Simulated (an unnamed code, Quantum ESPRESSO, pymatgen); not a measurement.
# Which functional reproduces the cell of KRu4O8?

A determination of KRu4O8 (doi:10.1016/0022-5088(85)90063-3, 1985; from the Crystallography Open Database) has the symmetry I4/m by its coordinates and, in the standard setting, a = 9.8660 Å, c = 3.1310 Å; the temperature isn't stated. Of 1 other database entry left by a screen for date, conditions and known doubts (one for each paper, copies merged, outliers from papers on other subjects dropped), 1 agrees within 0.3 % on the edges; its volume differs by +0.3 %. The calculations give a static lattice, without the thermal and zero-point expansion that the measured cell holds, so a cell somewhat smaller than measured can be the better one. How near does each level of theory come, and at what cost?

Program: the unnamed code. Level of theory: plane-wave DFT, scalar-relativistic, without spin-orbit coupling; levels PBEsol, LDA, PBEsol-D4 and PBEsol-D3(BJ), program as each step says. Results are calculated unless marked as measured.

## (1) Starting point

The structure is tetragonal, space group I4/m (No. 87). The conventional cell has a = 9.866 Å, b = 9.866 Å, c = 3.131 Å, α = 90.00°, β = 90.00°, γ = 90.00°. Nearest to K lie 12 O at 2.91 to 3.40 Å and 2 K at 3.13 Å. Ru has 6 O at 1.93 to 2.05 Å nearest. Nearest to O lie 3 Ru at 2.01 to 2.05 Å and 2 K at 2.91 Å. Nearest to O lie 5 Ru at 1.93 to 3.41 Å and 1 K at 3.40 Å. Farther neighbours and most contacts between anions are not listed.

## (2) PBEsol, the base run

PBEsol is the base level; it sets the cell against which the other runs are read. The cutoff is 420 eV.

input.yaml

```yaml
crystal:
  lattice:
    - [-4.933, 4.933, 1.5655]
    - [4.933, -4.933, 1.5655]
    - [4.933, 4.933, -1.5655]
  atoms:
    - { symbol: K, position: [0.5, 0.5, 0.0] }
    - { symbol: Ru, position: [0.16757, 0.35023, 0.5178] }
    - { symbol: Ru, position: [0.35023, 0.83243, 0.18266] }
    - { symbol: Ru, position: [0.83243, 0.64977, 0.4822] }
    - { symbol: Ru, position: [0.64977, 0.16757, 0.81734] }
    - { symbol: O, position: [0.19834, 0.14907, 0.34741] }
    - { symbol: O, position: [0.14907, 0.80166, 0.95073] }
    - { symbol: O, position: [0.80166, 0.85093, 0.65259] }
    - { symbol: O, position: [0.85093, 0.19834, 0.04927] }
    - { symbol: O, position: [0.15802, 0.54518, 0.7032] }
    - { symbol: O, position: [0.54518, 0.84198, 0.38716] }
    - { symbol: O, position: [0.84198, 0.45482, 0.2968] }
    - { symbol: O, position: [0.45482, 0.15802, 0.61284] }
kpoints:
  mp_grid: { grid: [9, 9, 9] }
scf:
  occupations: { method: fermi_dirac, width: 0.05 }
hamiltonian:
  xc: pbesol
  pseudopotentials: { kind: paw, paw: { folder: soft_1 }, xc_functional: pbe }
relax:
  f_tol: 0.01
  max_steps: 60
  cell: { stress_tol: 0.02 }
output:
  forces: true
  stress: true
```

The run is started by

```bash
> dft run input.yaml --threads 4 --pin off --max-ram 8192MiB --backend cpu --events-out ev --progress --plain --runs-dir out
```

Numbers of over 12 decimals in the logs are rounded to 6 here.

What it wrote:

```text
basis.fft_grid_basis auto: the FFT boxes are laid along the combinations [[1, 1, 0], [0, 1, 0], [0, 0, 1]] of the cell's own vectors, 3.131, 7.150 and 7.150 Å long. The dense box has 24×48×48 points. Along the cell's own vectors, as sized, it would have 48×48×48, 2.00 times as many. Of the 8 symmetry operations that the crystal satisfies within crystal.symmetry.tolerance (time reversal apart; of a slab, those that ke [...]
Engine: dft, aarch64-unknown-linux-gnu
Pseudopotentials: kind: paw
Pseudopotential: K, paw, valence charge 9, recommended cutoff 420 eV (normal), soft_1/K.paw
Pseudopotential: Ru, paw, valence charge 16, recommended cutoff 420 eV (normal), soft_1/Ru.paw
Pseudopotential: O, paw, valence charge 6, recommended cutoff 420 eV (normal), soft_1/O.paw
Functional definition: PBEsol
  exchange = pbesol_x
  correlation = pbesol_c
Crystal: 13 atoms, lattice volume = 152.383 Å³
Basis set: ecut = 420 eV, 2953 PW (Γ), FFT grids on a1+a2, a2, a3, exchange–correlation on 48×96×96 points (8 copies of the dense FFT grid, shifted against one another)
Bands: 74, of which v1, the nominal top of the filled ones, is band 61 counted from 1 (60 counted from 0)
Symmetry: 8 space group operations
Space group: I4/m (ITA 87), of the structure as read, at distance tolerance 5.3e-5 Å
k-points: 105 of 729
Non-local potential: K, projectors of the file, l = 0: 3, l = 1: 2, l = 2: 2
Non-local potential: Ru, projectors of the file, l = 0: 3, l = 1: 2, l = 2: 2, l = 3: 1
Non-local potential: O, projectors of the file, l = 0: 2, l = 1: 2, l = 2: 1
PAW form: soft (Blöchl's): semilocal exchange-correlation on the pseudo side does not see the compensation charge
PAW frozen core: K, regenerated for the run's functional, and the local potential with it (the file was generated under x = pbe(κ = 0.804, μ = 0.219515), c = pbe(β = 0.066725))
PAW frozen core: Ru, regenerated for the run's functional, and the local potential with it (the file was generated under x = pbe(κ = 0.804, μ = 0.219515), c = pbe(β = 0.066725))
PAW frozen core: O, regenerated for the run's functional, and the local potential with it (the file was generated under x = pbe(κ = 0.804, μ = 0.219515), c = pbe(β = 0.066725))
PAW one-centre angular grid: K, 110 points (default); XC on 64 Gauss nodes
PAW one-centre angular grid: Ru, 590 points (default); XC on 64 Gauss nodes
PAW one-centre angular grid: O, 110 points (default); XC on 64 Gauss nodes
Initial density: superposition of atomic densities (chi_scale 0.1, normalization cell, long waves kept (reshape's long-wave potential 0.29 eV rms))
Initial wavefunctions: pseudopotential atomic-orbital guess
Functional: x = pbesol(κ = 0.804, μ = 0.123457), c = pbesol(β = 0.046)
SCF iter   1: F=—  HF=-29266.880063 eV  |F-HF|=—  |Δ(HF+E_count)|=         —  Δρ=9.47e-2  dr2=1.57e1  ethr=3.10e-3  ⟨swp⟩=5.8  Hψ=28409  notcnv=0  defer=42
preconditioner: auto → Kerker (q_TF=auto, 2.625 Å⁻¹)  [metal: Δε(μ)=0.052 eV  Ē_g=10.735 eV  σ=0.050 eV  W_gap=0.24  n_scr=48 (ndim 8)  ℏωp=28.1 eV  f_vac=0.006  D(μ)=2.45/eV (n_scr^D=8)]
SCF iter   2: F=—  HF=-29265.119107 eV  |F-HF|=—  |Δ(HF+E_count)|=    1.76e0  Δρ=4.98e-2  dr2=6.74e0  ethr=3.10e-3  ⟨swp⟩=2.3  Hψ=12274  notcnv=0  defer=343
SCF iter   3: F=—  HF=-29263.810632 eV  |F-HF|=—  |Δ(HF+E_count)|=    1.31e0  Δρ=1.11e-2  dr2=1.28e0  ethr=3.10e-3  ⟨swp⟩=3.2  Hψ=16330  notcnv=0  defer=352
SCF iter   4: F=—  HF=-29263.444294 eV  |F-HF|=—  |Δ(HF+E_count)|=   3.66e-1  Δρ=6.06e-3  dr2=3.47e-1  ethr=1.06e-3  ⟨swp⟩=2.9  Hψ=10726  notcnv=0  defer=186
SCF iter   5: F=—  HF=-29263.330105 eV  |F-HF|=—  |Δ(HF+E_count)|=   1.14e-1  Δρ=3.37e-3  dr2=2.62e-2  ethr=2.87e-4  ⟨swp⟩=3.3  Hψ=13049  notcnv=0  defer=180
SCF iter   6: F=—  HF=-29263.334362 eV  |F-HF|=—  |Δ(HF+E_count)|=   4.26e-3  Δρ=1.47e-3  dr2=4.24e-3  ethr=2.16e-5  ⟨swp⟩=2.2  Hψ=11626  notcnv=0  defer=184
SCF iter   7: F=—  HF=-29263.335331 eV  |F-HF|=—  |Δ(HF+E_count)|=   9.70e-4  Δρ=4.48e-4  dr2=5.84e-4  ethr=3.50e-6  ⟨swp⟩=2.0  Hψ=11707  notcnv=0  defer=187
SCF iter   8: F=—  HF=-29263.335442 eV  |F-HF|=—  |Δ(HF+E_count)|=   1.10e-4  Δρ=1.46e-4  dr2=6.10e-5  ethr=4.82e-7  ⟨swp⟩=2.0  Hψ=12149  notcnv=0  defer=186
SCF iter   9: F=—  HF=-29263.335614 eV  |F-HF|=—  |Δ(HF+E_count)|=   1.72e-4  Δρ=5.52e-5  dr2=7.84e-6  ethr=5.04e-8  ⟨swp⟩=2.3  Hψ=11599  notcnv=0  defer=186
SCF iter  10: F=—  HF=-29263.335615 eV  |F-HF|=—  |Δ(HF+E_count)|=   8.02e-7  Δρ=1.95e-5  dr2=1.06e-6  ethr=6.48e-9  ⟨swp⟩=2.0  Hψ=12042  notcnv=0  defer=186
SCF iter  11: F=—  HF=-29263.335615 eV  |F-HF|=—  |Δ(HF+E_count)|=   2.12e-7  Δρ=6.73e-6  dr2=1.24e-7  ethr=8.77e-10  ⟨swp⟩=2.0  Hψ=10951  notcnv=0  defer=186
SCF iter  12: F=-29263.335615 eV  HF=-29263.335615 eV  |F-HF|=1.84e-9  |Δ(HF+E_count)|=   1.88e-8  Δρ=2.48e-6  dr2=1.19e-8  ethr=8.26e-11  ⟨swp⟩=4.0  Hψ=23870  notcnv=0
SCF 1 converged in 12 iterations: F = -29263.335615 eV  dr2 = 1.19e-8
  greatest PAW one-centre occupation: 1.000 electrons in one spin orbital (limit 2), on the Ru atom at site 3 (counted from 0), in its partial waves of l = 0
relax step   1: F+E_penalty+E_count = -29263.33561504 eV  Δ(F+E_penalty+E_count) = +0.000e0 eV  max|allowed force component| = 2.451e-1 eV/Å  Δτ_max = 0.0000 Å  P = -3.410 GPa  Ω = 152.383 Å³  (12 SCF iters, dr2 threshold 1.00e-7 eV, accepted)
[... from here on, the SCF cycles and remarks between the steps are left out ...]
relax step   2: F+E_penalty+E_count = -29263.38982639 eV  Δ(F+E_penalty+E_count) = -5.421e-2 eV  max|allowed force component| = 7.531e-2 eV/Å  Δτ_max = 0.0209 Å  P = -0.545 GPa  Ω = 149.861 Å³  energy of the carried Pulay correction = +8.476e-3 eV  (5 SCF iters, dr2 threshold 1.30e-6 eV, accepted)
relax step   3: F+E_penalty+E_count = -29263.39334342 eV  Δ(F+E_penalty+E_count) = -3.517e-3 eV  max|allowed force component| = 3.270e-2 eV/Å  Δτ_max = 0.0023 Å  P = +0.113 GPa  Ω = 149.591 Å³  energy of the carried Pulay correction = +9.393e-3 eV  (4 SCF iters, dr2 threshold 1.30e-6 eV, accepted)
relax step   4: F+E_penalty+E_count = -29263.39326428 eV  Δ(F+E_penalty+E_count) = +7.914e-5 eV  max|allowed force component| = 1.650e-2 eV/Å  Δτ_max = 0.0022 Å  P = +0.040 GPa  Ω = 149.720 Å³  energy of the carried Pulay correction = +8.955e-3 eV  (5 SCF iters, dr2 threshold 7.17e-8 eV, accepted)
relax step   5: F+E_penalty+E_count = -29263.39306415 eV  Δ(F+E_penalty+E_count) = +2.001e-4 eV  max|allowed force component| = 6.778e-3 eV/Å  Δτ_max = 0.0012 Å  P = -0.007 GPa  Ω = 149.796 Å³  energy of the carried Pulay correction = +8.696e-3 eV  (5 SCF iters, dr2 threshold 1.70e-8 eV, accepted)
relax step   6: F+E_penalty+E_count = -29263.38530774 eV  Δ(F+E_penalty+E_count) = +7.756e-3 eV  max|allowed force component| = 6.782e-3 eV/Å  Δτ_max = 0.0000 Å  P = -0.092 GPa  Ω = 149.796 Å³  stress off target by 1.31e-1 GPa  SCF on the basis re-selected at this cell (its energy is not comparable with the rows above)  (6 SCF iters)
relax step   7: F+E_penalty+E_count = -29263.38581316 eV  Δ(F+E_penalty+E_count) = -5.054e-4 eV  max|allowed force component| = 7.620e-3 eV/Å  Δτ_max = 0.0015 Å  P = +0.016 GPa  Ω = 149.657 Å³  energy of the carried Pulay correction = +4.695e-4 eV  (5 SCF iters, dr2 threshold 4.32e-8 eV, accepted)
relax step   8: F+E_penalty+E_count = -29263.38536909 eV  Δ(F+E_penalty+E_count) = +4.441e-4 eV  max|allowed force component| = 7.632e-3 eV/Å  Δτ_max = 0.0000 Å  P = +0.013 GPa  Ω = 149.657 Å³  stress off target by 1.54e-2 GPa  SCF on the basis re-selected at this cell (its energy is not comparable with the rows above)  (5 SCF iters)
basis re-selected at this cell: Δ(F+E_penalty+E_count) = +4.441e-4 eV, ΔP = -0.003 GPa vs the last step (what re-selecting the basis moved, of the pressure what is left beyond the Pulay correction that the steps carried, after the strain that the cell walked since its last selection, with what the two solves' SCF thresholds leave and, on support functions, any second-order correction that the steps lacked; it is no m [...]
SCF converged after 5 iterations
Free energy (F): -29263.385369 eV
Harris-Foulkes:  -29263.385369 eV  (|F-HF|=7.28e-12)
Internal energy: -29263.351507 eV  (E = F + TS)
E sigma→0 (E₀):  -29263.368438 eV
Entropy (-TS):   -0.033862 eV (-2.605 meV/atom)
Fermi energy:    12.096082 eV
--- Per-component energies (eV) ---
  E_band       = -881.952454
  E_kinetic    = 3433.316832
  E_local      = -12006.925184  (includes V_loc(G=0)·N_el)
  E_nonlocal   = 2092.878552
  E_hartree    = 4426.708794
  E_xc         = -1368.193293
  E_vxc        = -1738.210367  (∫ρ·V_xc dr)
  E_paw        = -15773.606129  (= ΣΔE_a)
  E_vpaw       = -1516.438817  (= ΣTr[D̂ρ^β])
  E_aug_tail   = 0.008946  (compensation charges beyond the density's cutoff)
  E_ewald      = -10068.943400
  E_core_change = 1.403375  (= ΣΔE_core)
  E_smearing   = -0.033862  (= −TS)
  E_closure    = -0.000000  (closes the sum)
  Σ components = -29263.385369   (vs F -29263.385369, Δ=0.00e0)
--- Forces (eV/Å), atoms counted from 1 ---
  atom   1  K     -0.00000000     0.00000000     0.00000000
  atom   2  Ru     0.00055083    -0.00763201    -0.00000000
  atom   3  Ru     0.00763201     0.00055083     0.00000000
  atom   4  Ru    -0.00055083     0.00763201     0.00000000
  atom   5  Ru    -0.00763201    -0.00055083    -0.00000000
  atom   6  O     -0.00417486     0.00194090     0.00000000
  atom   7  O     -0.00194090    -0.00417486    -0.00000000
  atom   8  O      0.00417486    -0.00194090     0.00000000
  atom   9  O      0.00194090     0.00417486     0.00000000
  atom  10  O      0.00427079     0.00538188    -0.00000000
  atom  11  O     -0.00538188     0.00427079    -0.00000000
  atom  12  O     -0.00427079    -0.00538188     0.00000000
  atom  13  O      0.00538188    -0.00427079     0.00000000
  max |Σ_I F_I| component: 1.52e-18 eV/Å
--- Stress (GPa, compression-positive) ---
        0.015375       0.000000       0.000000
       -0.000000       0.015375       0.000000
        0.000000       0.000000       0.009302
  P = ⅓ Tr σ = 0.0134 GPa (0.134 kbar)
--- Relaxed structure (6 steps of the walk, 6 accepted, 2 SCFs on fresh bases) ---
  F+E_penalty+E_count = -29263.38536909 eV   max|allowed force component| = 7.632e-3 eV/Å   (the final SCF, on the basis selected at the relaxed cell)
  cell:  # Å, volume = 149.6574 Å³
    - [-4.883382, 4.883382, 1.568905]
    - [4.883382, -4.883382, 1.568905]
    - [4.883382, 4.883382, -1.568905]
  atoms:
    - { symbol: K, position: [0.5, 0.5, 0] }
    - { symbol: Ru, position: [0.167953, 0.351560, 0.519512] }
    - { symbol: Ru, position: [0.351560, 0.832047, 0.183607] }
    - { symbol: Ru, position: [0.832047, 0.648440, 0.480488] }
    - { symbol: Ru, position: [0.648440, 0.167953, 0.816393] }
    - { symbol: O, position: [0.199095, 0.148000, 0.347095] }
    - { symbol: O, position: [0.148000, 0.800905, 0.948904] }
    - { symbol: O, position: [0.800905, 0.852000, 0.652905] }
    - { symbol: O, position: [0.852000, 0.199095, 0.051096] }
    - { symbol: O, position: [0.156779, 0.547366, 0.704145] }
    - { symbol: O, position: [0.547366, 0.843221, 0.390587] }
    - { symbol: O, position: [0.843221, 0.452634, 0.295855] }
    - { symbol: O, position: [0.452634, 0.156779, 0.609413] }
```

The job ended after 1.9 min (4 threads of Arm Neoverse V1, shared host; peak memory 1.1 GiB).

The PAW files were generated with PBE; the program regenerates their frozen core and local potential for this functional.

Step by step:

```
step  energy less that of the first step (eV)  largest force component (eV/Å)  pressure (GPa)  volume (Å³)
   1                                   0.0000                          0.2451           -3.41       152.38
   2                                  -0.0542                          0.0753           -0.54       149.86
   3                                  -0.0577                          0.0327            0.11       149.59
   4                                  -0.0576                          0.0165            0.04       149.72
   5                                  -0.0574                          0.0068           -0.01       149.80
  6*                                  -0.0497                          0.0068           -0.09       149.80
   7                                  -0.0502                          0.0076            0.02       149.66
  8*                                  -0.0498                          0.0076            0.01       149.66
```

Relaxation steps marked * repeat the geometry before them on a plane-wave basis chosen anew for their cell, so energy and pressure can jump there.

The run keeps the 8 symmetry operations that it works with, so distortions that break them were not tested.

```
conventional cell, symmetrised  before  after  change
                         a (Å)   9.866  9.767  -1.0 %
                         b (Å)   9.866  9.767  -1.0 %
                         c (Å)   3.131  3.138  +0.2 %
              volume (Å³/atom)   11.72  11.51  -1.8 %
```

The atoms that moved most (Å, as changes of fractional coordinates times the final cell):

```
atom      dx      dy     dz  length
 O13  -0.012  -0.021  0.000   0.025
 O12  -0.021   0.012  0.000   0.025
 O10   0.021  -0.012  0.000   0.025
 O11   0.012   0.021  0.000   0.025
 Ru4  -0.013  -0.004  0.000   0.014
 Ru3  -0.004   0.013  0.000   0.014
 Ru2   0.013   0.004  0.000   0.014
 Ru5   0.004  -0.013  0.000   0.014
```

The relaxed structure:

```xyz
13
Lattice="-4.8834 4.8834 1.5689 4.8834 -4.8834 1.5689 4.8834 4.8834 -1.5689" Properties=species:S:1:pos:R:3 pbc="T T T"
K     0.0000    0.0000    1.5689
Ru    3.4336    1.6404    0.0000
Ru    3.2430   -1.4498    1.5689
Ru    1.4498    3.2430    1.5689
Ru    1.6404    6.3332    0.0000
O     1.4455    1.9445    0.0000
O     7.8223    1.4455    0.0000
O     3.4379    2.9389    1.5689
O    -2.9389    3.4379    1.5689
O     5.3460    1.5312    0.0000
O     3.3522    0.4626    1.5689
O    -0.4626    3.3522    1.5689
O     1.5312    4.4208    0.0000
```

Conventional cell: a = 9.7668 Å (-1.01 %), c = 3.1378 Å (+0.22 %); volume 11.512 Å³ an atom.

PBEsol: volume error -1.8 %.

## (3) LDA

LDA binds too strongly as a rule, so it should give a small cell.

input.yaml: that of step 2 with these lines changed.

```diff
@@ -24,3 +24,3 @@
 hamiltonian:
-  xc: pbesol
+  xc: lda
   pseudopotentials: { kind: paw, paw: { folder: soft_1 }, xc_functional: pbe }
```

What it wrote:

```text
[...]
Crystal: 13 atoms, lattice volume = 152.383 Å³
Basis set: ecut = 420 eV, 2953 PW (Γ), FFT grids on a1+a2, a2, a3
Bands: 74, of which v1, the nominal top of the filled ones, is band 61 counted from 1 (60 counted from 0)
Symmetry: 8 space group operations
[...]
k-points: 105 of 729
[...]
- { symbol: O, position: [0.197118, 0.145107, 0.342225] }
    - { symbol: O, position: [0.145107, 0.802882, 0.947988] }
    - { symbol: O, position: [0.802882, 0.854893, 0.657775] }
    - { symbol: O, position: [0.854893, 0.197118, 0.052012] }
    - { symbol: O, position: [0.157531, 0.548244, 0.705775] }
    - { symbol: O, position: [0.548244, 0.842469, 0.390713] }
    - { symbol: O, position: [0.842469, 0.451756, 0.294225] }
    - { symbol: O, position: [0.451756, 0.157531, 0.609287] }
[key lines of the parts left out:]
SCF converged after 5 iterations
Free energy (F): -28966.653356 eV
Fermi energy:    12.515839 eV
P = ⅓ Tr σ = -0.0103 GPa (-0.103 kbar)
```

Wall time 2.2 min (4 threads); peak memory 1.1 GiB; 8.6 min of CPU time.

Conventional cell: a = 9.6186 Å (-2.51 %), c = 3.1174 Å (-0.43 %); volume 11.093 Å³ an atom.

LDA: volume error -5.4 %, against -1.8 % for PBEsol; the edges move by 1.52 % at most.

[end of part 1 of 2]

[Logs are printed without paths, hosts, clocks, repeated set-up lines and the standing remarks that a program may print on its own settings, such as how far it seeks lower states.]

[Hosts, paths, dates, database ids (printed as entryN), source tags and the programs' standing remarks are cut or masked in the printed files.]

[Quantum ESPRESSO's closing line is left out.]

[This study's Quantum ESPRESSO runs used version 7.5.]
